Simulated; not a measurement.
# Be_Ga (+1) in a 72-atom cell of GaN (P6_3mc), part 2 of 2

Aim: the structure, spin and electronic states of Be_Ga in GaN (P6_3mc) with charge +1. The model is a cell of 72 host atoms with 1 Ga taken out and 1 Be put in.

Plane-wave PAW DFT, r2SCAN and PBEsol; relaxation and single points of a defect supercell at fixed charge in a uniform background.

So far: Starting point; Relaxing the atoms, r2SCAN.

## Step 2: Relaxing the atoms, r2SCAN (continued)

Level of this step: plane-wave PAW DFT, r2SCAN; relaxation of all atoms of a defect supercell at fixed charge in a uniform background; PAW set soft_1.

The steps of the relaxation:

| step | energy less that of the first step (eV) | largest force component (eV/Å) |
| --- | --- | --- |
| 1 | 0.0000 | 1.9119 |
| 2 | -1.6026 | 0.8058 |
| 3 | -2.1407 | 0.4864 |
| 4 | -2.1573 | 0.1234 |
| 5 | -2.1629 | 0.0544 |
| 6 | -2.1605 | 0.1140 |
| 7 | -2.1634 | 0.0057 |

Relaxation step 6 was tried and not accepted.

The atoms that moved most (Å, from the sites as typed, ahead of the random displacement, the mean shift of all atoms taken out):

| atom | dx | dy | dz | length |
| --- | --- | --- | --- | --- |
| N11 | 0.094 | 0.062 | 0.043 | 0.121 |
| N43 | -0.006 | -0.108 | 0.043 | 0.116 |
| N40 | 0.003 | 0.001 | -0.113 | 0.113 |
| N35 | -0.087 | 0.050 | 0.039 | 0.108 |
| Ga45 | 0.009 | -0.036 | -0.044 | 0.057 |
| Ga41 | 0.006 | -0.031 | 0.048 | 0.057 |
| Ga13 | 0.033 | 0.012 | -0.045 | 0.057 |
| Ga9 | 0.024 | 0.008 | 0.048 | 0.055 |

The largest force component ends at 0.0057 eV/Å, within the tolerance of 0.02 eV/Å. The energy fell by 2.16 eV, counted from the randomly displaced start.

Neighbours of Be34 at the end:

| atom | distance (Å) |
| --- | --- |
| N11 | 1.807 |
| N43 | 1.829 |
| N40 | 1.835 |
| N35 | 1.862 |
| Ga13 | 3.105 |
| Ga45 | 3.115 |
| Ga9 | 3.116 |
| Ga10 | 3.123 |
| Ga41 | 3.123 |
| Ga2 | 3.131 |
| Ga42 | 3.132 |
| Ga37 | 3.135 |
| Ga33 | 3.149 |
| Ga66 | 3.152 |
| Ga26 | 3.156 |
| Ga58 | 3.161 |

## Step 3: Single point

Defect states can disperse in a cell of this size, so the energy is taken again at a 2×2×2 shifted mesh, on the relaxed structure. This run also reports how far each state near the gap is spread, and the spin density at the nuclei.

The sampling is now a 2×2×2 shifted mesh.

qp1_M2.point/input.yaml reads:

```yaml
crystal:
  checkpoint: "../qp1_M2.relax.run"
  host: checkpoint
total_charge: 1
basis:
  ecutwfc: 500
  xc_grid: 2
hamiltonian:
  xc: r2scan
  pseudopotentials: { kind: paw, paw: { folder: soft_1 } }
kpoints:
  mp_grid: { grid: [2, 2, 2], shift: [0.5, 0.5, 0.5] }
magnetization:
  spin_polarized: true
  initial_magnetization: 2
  spin_locking: { lock_magnetization: hard }
scf:
  occupations: { method: fermi_dirac, width: 0.01 }
  max_iter: 60
output:
  forces: true
  eigenvalues: true
  charged_corrections:
    epsilon: [5.83, 5.83, 6.02]
    static_epsilon: [10.1, 10.1, 11.19]
    defect_position: [0.444444, 0.555556, 0.499553]
  eigenstates: { localisation: true }
  populations: true
  efg: {}
checkpoint:
  read: "../qp1_M2.relax.run"
  write: "../qp1_M2.point.run"
  compress: false
  write_wavefunctions: false
  write_every: 100000
```

Command:

```
> dft run input.yaml --threads 4 --pin off --max-ram 15073MiB --backend cpu --events-out ev --progress --plain --runs-dir out
```

Numbers of over 12 decimals in the logs are rounded to 6 here.

Output:

```text
[...]
crystal.checkpoint: the structure is that of <dir>, a `relax` run, at its step 7: its result, under r2scan at a charge of 1 e; 72 atoms read, 0 with a starting moment; crystal.structure_sha256 for this input is
[...]
Crystal: 72 atoms, lattice volume = 818.845 Å³
Basis set: ecut = 500 eV, 20899 PW (Γ), exchange–correlation on 144×144×160 points (8 copies of the dense FFT grid, shifted against one another)
Bands: 391, of which v1, the nominal top of the filled ones, is band 318 counted from 1 (317 counted from 0)
Symmetry: 1 space group operations
[...]
k-points: 4 of 8 (time reversal used)
[...]
Stability of the state it starts from, as read at its close in the collinear treatment: not read, because the mixer in use, unlike msr1, does not test its closes by its own steps (another_mixer); its run was given moments
Starting moments: Σ|m| = 2 μB on 72 of 72 sites; this step starts from the density that it was given
[...]
SCF iter  10: F=-146660.824912 eV  HF=-146660.824912 eV  |F-HF|=4.92e-8  |Δ(HF+E_count)|=   8.61e-8  Δρ=2.19e-6 (↑2.19e-6 ↓2.18e-6)  dr2=8.27e-8  dr2_τ=6.03e-10  dr2_m=3.42e-10  M=2.000 μB ∫|m|=2.439 μB  ethr=1.57e-11  ⟨swp⟩=3.0  Hψ=8184  notcnv=0
SCF 1 converged in 10 iterations: F = -146660.824912 eV  dr2 = 8.27e-8
[...]
this state was not tested for a lower state beside it, because the mixer in use, unlike msr1, does not test its closes by its own steps (another_mixer; see scf.mixing.algorithm and scf.lower_state_search)
SCF converged after 10 iterations
Magnetization: 2.0000 μB (319.0000 up, 317.0000 down)
Absolute magnetization: 2.4388 μB (∫|ρ↑−ρ↓|, with the PAW one-centre terms)
[...]
Per-site moments (μB) at R_I (Å): [(0.00111003, 0.803273), (0.00183596, 0.804690), (0.048403, 0.801740), [... 69 left out ...]
Free energy (F): -146660.824912 eV
[...]
Internal energy: -146660.824722 eV  (E = F + TS)
E sigma→0 (E₀):  -146660.824817 eV
Entropy (-TS):   -0.000191 eV (-0.003 meV/atom)
Fermi energy:    9.037596 (↑ 10.787231, ↓ 8.927171) eV
[...]
--- Forces (eV/Å), atoms counted from 1 ---
  atom   1  Ga    -0.00560514     0.02036678     0.00634699
  atom   2  Ga     0.06750073     0.01653021     0.01867717
  [... 6 atoms left out ...]
  atom   9  Ga     0.02030722     0.05655857     0.01165385
  [... 1 atom left out ...]
  atom  11  N     -0.10221443    -0.09657282     0.00066011
  [... 1 atom left out ...]
  atom  13  Ga     0.00379178     0.07078208     0.01819037
  [... 20 atoms left out ...]
  atom  34  Be     0.14724913     0.01806138     0.02990827
  atom  35  N     -0.06243599    -0.00684456    -0.01296621
  [... 1 atom left out ...]
  atom  37  Ga    -0.06013268     0.04831446     0.00690353
  [... 2 atoms left out ...]
  atom  40  N     -0.01308917    -0.05292697    -0.02777481
  atom  41  Ga    -0.04711571     0.03291003     0.03923782
  [... 1 atom left out ...]
  atom  43  N      0.02284229     0.04980036    -0.01759118
  [... 1 atom left out ...]
  atom  45  Ga    -0.08302942     0.02406627     0.01139877
  [... 27 atoms left out ...]
  max |Σ_I F_I| component: 1.20e-2 eV/Å
--- PAW observables at the nuclei: V_zz in 10²¹ V/m², potentials from the cell's mean, atoms counted from 1 ---
  [... 16 lines on atoms farther from the defect left out ...]
  atom   9  Ga V_zz =    -1.449319   η = 0.8524   by run symmetry: allowed
            electrostatic potential = -4135.001701 V   contact ρ = 191345.170254 e/Å³   contact ρ_s (e/Å³): all electrons -0.474362, valence -0.467210
  [... 2 lines on atoms farther from the defect left out ...]
  atom  11  N  V_zz =    -1.564353   η = 0.1149   by run symmetry: allowed
[...]
atom  13  Ga V_zz =    +2.289320   η = 0.8877   by run symmetry: allowed
[...]
atom  34  Be V_zz =    +0.084259   η = 0.9622   by run symmetry: allowed
[...]
atom  35  N  V_zz =    -1.153153   η = 0.2058   by run symmetry: allowed
[...]
atom  37  Ga V_zz =    +2.211349   η = 0.7068   by run symmetry: allowed
[...]
atom  40  N  V_zz =    -1.275456   η = 0.1529   by run symmetry: allowed
[...]
atom  41  Ga V_zz =    +1.572740   η = 0.8343   by run symmetry: allowed
[...]
atom  43  N  V_zz =    -1.477268   η = 0.1277   by run symmetry: allowed
[...]
atom  45  Ga V_zz =    -2.432635   η = 0.9420   by run symmetry: allowed
[...]
F Makov-Payne    = n/a  (the rows are of the electrons' constant alone; dft place-levels tells what screens the charge)
[...]
--- Band table (eV; the first three rows and the last of 8) ---
[...]
[... further k-points left out ...]
--- Löwdin populations: 72 sites ---
  site symbol       q [e]    m [muB]
     0     Ga     12.1405    -0.0085
     1     Ga     12.1518    -0.0111
  [... 6 atoms left out ...]
     8     Ga     12.1549    -0.0110
  [... 1 atom left out ...]
    10      N      5.9473     0.1106
  [... 1 atom left out ...]
    12     Ga     12.1525    -0.0108
  [... 20 atoms left out ...]
    33     Be      0.4307    -0.0055
    34      N      5.9271     0.1313
  [... 1 atom left out ...]
    36     Ga     12.1515    -0.0108
  [... 2 atoms left out ...]
    39      N      5.9402     0.1167
    40     Ga     12.1549    -0.0113
  [... 1 atom left out ...]
    42      N      5.9396     0.1170
  [... 1 atom left out ...]
    44     Ga     12.1518    -0.0108
  [... 27 atoms left out ...]
  spilling = 0.002023 (of n_electrons = 636.000000)
```

It took 6.9 min on 4 threads of Arm Neoverse V1, shared host; peak memory 7.9 GiB; 26 min of CPU time.

Under r2SCAN at a 2×2×2 shifted mesh the largest force component on this structure is 0.15 eV/Å, so it isn't at rest in these settings.

From eigenstates.tsv, first k-point; energies on the run's zero. The participation number counts the atoms that a state is spread over, of 72; bands count from 0.

| spin | band | energy (eV) | occupation | participation | largest share on | share |
| --- | --- | --- | --- | --- | --- | --- |
| down | 311 | 8.378 | 1.00 | 46.2 | N40 | 0.04 |
| down | 312 | 8.644 | 1.00 | 43.6 | N44 | 0.04 |
| down | 313 | 8.669 | 1.00 | 42.2 | N35 | 0.05 |
| down | 314 | 8.699 | 1.00 | 40.4 | N43 | 0.06 |
| down | 315 | 8.752 | 1.00 | 45.5 | N35 | 0.04 |
| down | 316 | 8.767 | 1.00 | 39.4 | N11 | 0.05 |
| down | 317 | 8.989 | 0.00 | 41.9 | N40 | 0.06 |
| down | 318 | 9.045 | 0.00 | 39.8 | N35 | 0.07 |
| down | 319 | 13.155 | 0.00 | 68.7 | N7 | 0.02 |
| down | 320 | 13.910 | 0.00 | 60.0 | N23 | 0.03 |
| down | 321 | 13.984 | 0.00 | 59.1 | N36 | 0.03 |
| up | 313 | 8.568 | 1.00 | 41.2 | N35 | 0.05 |
| up | 314 | 8.588 | 1.00 | 42.1 | N43 | 0.05 |
| up | 315 | 8.647 | 1.00 | 46.4 | N35 | 0.04 |
| up | 316 | 8.658 | 1.00 | 40.4 | N40 | 0.04 |
| up | 317 | 8.872 | 1.00 | 45.6 | N40 | 0.04 |
| up | 318 | 8.918 | 1.00 | 45.1 | N35 | 0.05 |
| up | 319 | 13.097 | 0.00 | 68.9 | N7 | 0.02 |
| up | 320 | 13.853 | 0.00 | 60.0 | N23 | 0.03 |
| up | 321 | 13.926 | 0.00 | 59.1 | N36 | 0.03 |
| up | 322 | 14.207 | 0.00 | 62.9 | N71 | 0.02 |
| up | 323 | 14.227 | 0.00 | 66.4 | Ga49 | 0.02 |

Under r2SCAN at the first k-point of a 2×2×2 shifted mesh, the highest filled state is spin up, spread over 45 of 72 atoms, and the lowest empty one, 0.07 eV above it, is spin down, spread over 42 of 72 atoms.

Löwdin populations of the atoms near the centre, and their excess over far atoms of the same element, which can also hold differences between inequivalent host sites (the log counts sites from 0):

| atom | distance from the centre (Å) | electrons | excess |
| --- | --- | --- | --- |
| Be34 | 0.03 | 0.431 | - |
| N43 | 1.83 | 5.940 | 0.143 |
| N11 | 1.83 | 5.947 | 0.150 |
| N35 | 1.84 | 5.927 | 0.130 |
| N40 | 1.84 | 5.940 | 0.143 |
| Ga41 | 3.12 | 12.155 | 0.015 |
| Ga45 | 3.12 | 12.152 | 0.012 |
| Ga13 | 3.12 | 12.152 | 0.013 |

The largest moments in the atoms' spheres: N35 0.09, N43 0.08, N40 0.08, N11 0.08, N36 0.06, N27 0.06 μB.

Contact couplings A = (2/3) μ0 ge μB gN μN ρs / (2S h), for each element's most abundant magnetic isotope:

| atom | isotope | distance from the centre (Å) | contact spin density (e/Å³) | A (MHz) |
| --- | --- | --- | --- | --- |
| Ga26 | 69Ga | 3.14 | -0.539 | -43.0 |
| Ga58 | 69Ga | 3.13 | -0.534 | -42.6 |
| Ga42 | 69Ga | 3.15 | -0.531 | -42.4 |
| Ga10 | 69Ga | 3.15 | -0.520 | -41.4 |
| Ga33 | 69Ga | 3.13 | -0.519 | -41.4 |
| Ga37 | 69Ga | 3.12 | -0.508 | -40.5 |
| Ga66 | 69Ga | 3.14 | -0.500 | -39.8 |
| Ga45 | 69Ga | 3.12 | -0.495 | -39.4 |
| Ga13 | 69Ga | 3.12 | -0.493 | -39.3 |
| Ga2 | 69Ga | 3.15 | -0.492 | -39.2 |

## Step 4: Single point, PBEsol

PBEsol on the same structure is run to see how far the result rests on the functional, though not on the errors that semilocal functionals share.

qp1_M2.pbesol/input.yaml reads:

```yaml
crystal:
  checkpoint: "../qp1_M2.relax.run"
  host: checkpoint
total_charge: 1
basis:
  ecutwfc: 420
  xc_grid: 2
hamiltonian:
  xc: pbesol
  pseudopotentials: { kind: paw, paw: { folder: soft_1 }, xc_functional: pbe }
kpoints:
  mp_grid: { grid: [2, 2, 2], shift: [0.5, 0.5, 0.5] }
magnetization:
  spin_polarized: true
  initial_magnetization: 2
  spin_locking: { lock_magnetization: hard }
scf:
  occupations: { method: fermi_dirac, width: 0.01 }
  max_iter: 60
output:
  forces: true
  eigenvalues: true
  charged_corrections:
    epsilon: [5.83, 5.83, 6.02]
    static_epsilon: [10.1, 10.1, 11.19]
    defect_position: [0.444444, 0.555556, 0.499553]
checkpoint:
  write: "../qp1_M2.pbesol.run"
  compress: false
  write_wavefunctions: false
  write_every: 100000
```

Output:

```text
[...]
Crystal: 72 atoms, lattice volume = 818.845 Å³
Basis set: ecut = 420 eV, 15995 PW (Γ), exchange–correlation on 128×128×144 points (8 copies of the dense FFT grid, shifted against one another)
Bands: 391, of which v1, the nominal top of the filled ones, is band 318 counted from 1 (317 counted from 0)
Symmetry: 1 space group operations
[...]
k-points: 4 of 8 (time reversal used)
[...]
Starting moments: Σ|m| = 2 μB on 72 of 72 sites
[...]
SCF iter   1: F=—  HF=-144798.912393 eV  |F-HF|=—  |Δ(HF+E_count)|=         —  Δρ=5.35e-2 (↑5.26e-2 ↓5.35e-2)  dr2=7.31e1  dr2_m=7.97e-2  M=2.000 μB ∫|m|=2.029 μB  β_m=0.30  ethr=3.10e-3  ⟨swp⟩=5.2  Hψ=10007  notcnv=0  defer=52
[...]
atom   1  Ga    -0.00351246     0.01976847     0.01125455
  atom   2  Ga     0.05126153     0.02401404     0.00902416
  [... 6 atoms left out ...]
  atom   9  Ga     0.01257403     0.05034139     0.02692837
  [... 1 atom left out ...]
  atom  11  N     -0.02599312    -0.04868308     0.02908219
  [... 1 atom left out ...]
  atom  13  Ga     0.01347119     0.07487476     0.02964093
  [... 20 atoms left out ...]
  atom  34  Be     0.15824725     0.01433930     0.02737472
  atom  35  N     -0.14678087     0.04260132     0.01876546
  [... 1 atom left out ...]
  atom  37  Ga    -0.06694359     0.05152272     0.01855474
  [... 2 atoms left out ...]
  atom  40  N     -0.01330690    -0.05111937    -0.12580362
  atom  41  Ga    -0.04594349     0.04019533     0.05397209
  [... 1 atom left out ...]
  atom  43  N      0.01994661    -0.04265935     0.01319938
  [... 1 atom left out ...]
  atom  45  Ga    -0.08156665     0.01242381     0.02342999
  [... 27 atoms left out ...]
  max |Σ_I F_I| component: 1.56e-5 eV/Å
[...]
--- Band table (eV; the first three rows and the last of 8) ---
[...]
[... further k-points left out ...]
[key lines of the parts left out:]
SCF converged after 13 iterations
Magnetization: 2.0000 μB (319.0000 up, 317.0000 down)
Free energy (F): -144777.758632 eV
Fermi energy:    9.175614 (↑ 10.703794, ↓ 9.052871) eV
```

Wall time 4.7 min (4 threads); peak memory 6.1 GiB; 18 min of CPU time.

Under PBEsol at a 2×2×2 shifted mesh the largest force component on this structure is 0.16 eV/Å, so it isn't at rest in these settings.

The largest moments in the atoms' spheres: N35 0.08, N43 0.07, N40 0.07, N11 0.07, N36 0.05, N27 0.05 μB.

From the caveats of place-levels on the r2SCAN run of this state at a 2×2×2 shifted mesh, each cut to its opening words:

- charge +1 (2 μB): how wide its charge is, is not read beside other atoms or cores, and a band state would take no correction
- charge +1 (2 μB): its alignment with the host at atomic sites is doubtful: the mean over the far sites moves by +0.0505 eV from their farther parts to their nearer, more than [...]
- charge +1 (2 μB): its moments are held at its close (magnetization.spin_locking), by a field of 0.054 eV a Bohr magneton, and its energy and levels are of the state that this [...]
- charge +1 (2 μB): flagged: stability check not made

## Step 5: Outcome

```
charge                                                                 : +1
total moment                                                           : 2.00 μB, locked in the input
energy over the lowest state of this charge, uncorrected               : 0.06 eV
energy gained in the first finished relaxation of this state as set up : 2.16 eV, from the randomly displaced start
largest displacement from the ideal sites (r2SCAN)                     : 0.12 Å
neighbours of Be34 (r2SCAN)                                            : N 1.81, N 1.83, N 1.84, N 1.86, Ga 3.10, Ga 3.12, Ga 3.12, Ga 3.12, Ga 3.12, Ga 3.13, Ga 3.13, Ga 3.14, Ga 3.15, Ga 3.15 Å
move of Be34 off its site                                              : 0.03 Å
highest filled state at the first k-point                              : spin up, spread over 45 of 72 atoms
lowest empty state at the first k-point                                : 0.07 eV above it, spin down, spread over 42 of 72 atoms
largest moment in an atom's sphere                                     : 0.09 μB on N35
largest moment in an atom's sphere                                     : 0.08 μB on N35
```

At charge +1 the cell relaxes by 2.16 eV from its start (a figure that depends in part on that start) in its first finished relaxation; after the last one (r2SCAN) atoms stand up to 0.12 Å from the ideal sites; at the first k-point the highest filled state is spread over 45 of 72 atoms and the lowest empty one lies 0.07 eV above it. place-levels (r2SCAN) holds charge +1 at 0 μB (lowest) and 2 μB (0.07 eV over the lowest), and puts (+1/0) at 0.00 eV (with band filling) above the valence top, with a gap of 2.35 eV. Another run of this charge, with another spin or start, lies 0.06 eV lower under r2SCAN at a 2×2×2 shifted mesh, a margin that sampling or further relaxation can turn. The energy fell by 2.163 eV from the randomly displaced start; against the sites as typed, N11 ends farthest off, by 0.12 Å, once the mean shift is taken out. Under r2SCAN at a 2×2×2 shifted mesh the largest force component on this structure is 0.15 eV/Å, so it isn't at rest in these settings. Under r2SCAN the spin or a carrier reads as spread out; as far as it is, those hyperfine couplings shrink as the cell grows and aren't those of a centre alone. Keep in mind: r2SCAN makes the gap too small and tends to spread out bound carriers; force components of up to 0.15 eV/Å remain in a run at the final settings.

[Logs are printed without paths, hosts, clocks, repeated set-up lines and the standing remarks that a program may print on its own settings, such as how far it seeks lower states.]

[Hosts, paths, dates, database ids (printed as entryN), source tags and the programs' standing remarks are cut or masked in the printed files.]

[A defect's name tells the site on which it was built; relaxed atoms can leave that site.]

[For some hosts the program warned that the k-mesh of the response run may be too coarse for force constants and the static dielectric constant; such warnings are not shown here.]
